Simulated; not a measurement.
Records of electronic-structure calculations.

## SnS2 (P-3m1): band gap by G0W0 on HSE06

The structure is trigonal, space group P-3m1 (No. 164). Conventional cell: a = 3.646 Å, b = 3.646 Å, c = 5.893 Å, α = 90.00°, β = 90.00°, γ = 120.00°. Nearest to Sn lie 6 S at 2.58 Å. Nearest to S lie 3 Sn at 2.58 Å. Farther neighbours and most contacts between anions are not listed.

- method: G0W0 on HSE06, plane waves, PAW (and 1 further level or step)
- program: unnamed code
- settings of one run: cutoff 420 eV, 6×6×4 k-mesh, default PAW, empty bands 202, screening cutoff 120 eV, screening contour deformation, QP bands (v2, c2)
- cost: 2 runs, 92 s in all on 1 × NVIDIA H100 80GB HBM3 (shared by 6 runs) with 3 threads of AMD EPYC 7R13 (Zen 3), shared host (the runs of this entry)
- notes: In doubt: masses and optical values from hybrid runs of this build are listed as unsure (in some of the runs), which bears on the screening that GW takes from such a start. Geometry: measured lattice cell, ions relaxed with PBE; the structure entry is the Materials Project’s. Limits: no spin-orbit coupling.
- HSE06 gap over mesh and listed points: 2.243 eV, from k = (0.067, 0.067, 0.000) to k = (0.500, 0.000, 0.350)
- G0W0@HSE06 gap over 21 of 24 irreducible mesh points: 2.672 eV, from k = Γ to k = (0.000, -0.500, 0.250)
- GW settings: 6×6×4 mesh, 202 empty bands, screening to 120 eV
- known limits: finite bands, screening cutoff and k mesh; no spin-orbit coupling in G0W0

Over 21 of 24 irreducible mesh points the G0W0 gap is 2.672 eV, from k = Γ to k = (0.000, -0.500, 0.250). The HSE06 gap of this run on the mesh is 2.321 eV. The two states that bound the G0W0 gap lie that far apart at the start, so the correction of the gap is 2.672 − 2.321 = +0.351 eV. The valence state moves by 5.725 − 5.884 = −0.159 eV and the conduction state by 8.397 − 8.205 = +0.192 eV, on the run's own scale; how far single levels stand from their limit in bands is not shown.

[Runs of the session that timed out or met a known fault of the program may be left out.]

[Cells called generated may have been cut or substituted from an entry of the Crystallography Open Database or the Materials Project.]

[Hosts, paths, dates, database ids (printed as entryN), source tags and the programs' standing remarks are cut or masked in the printed files.]
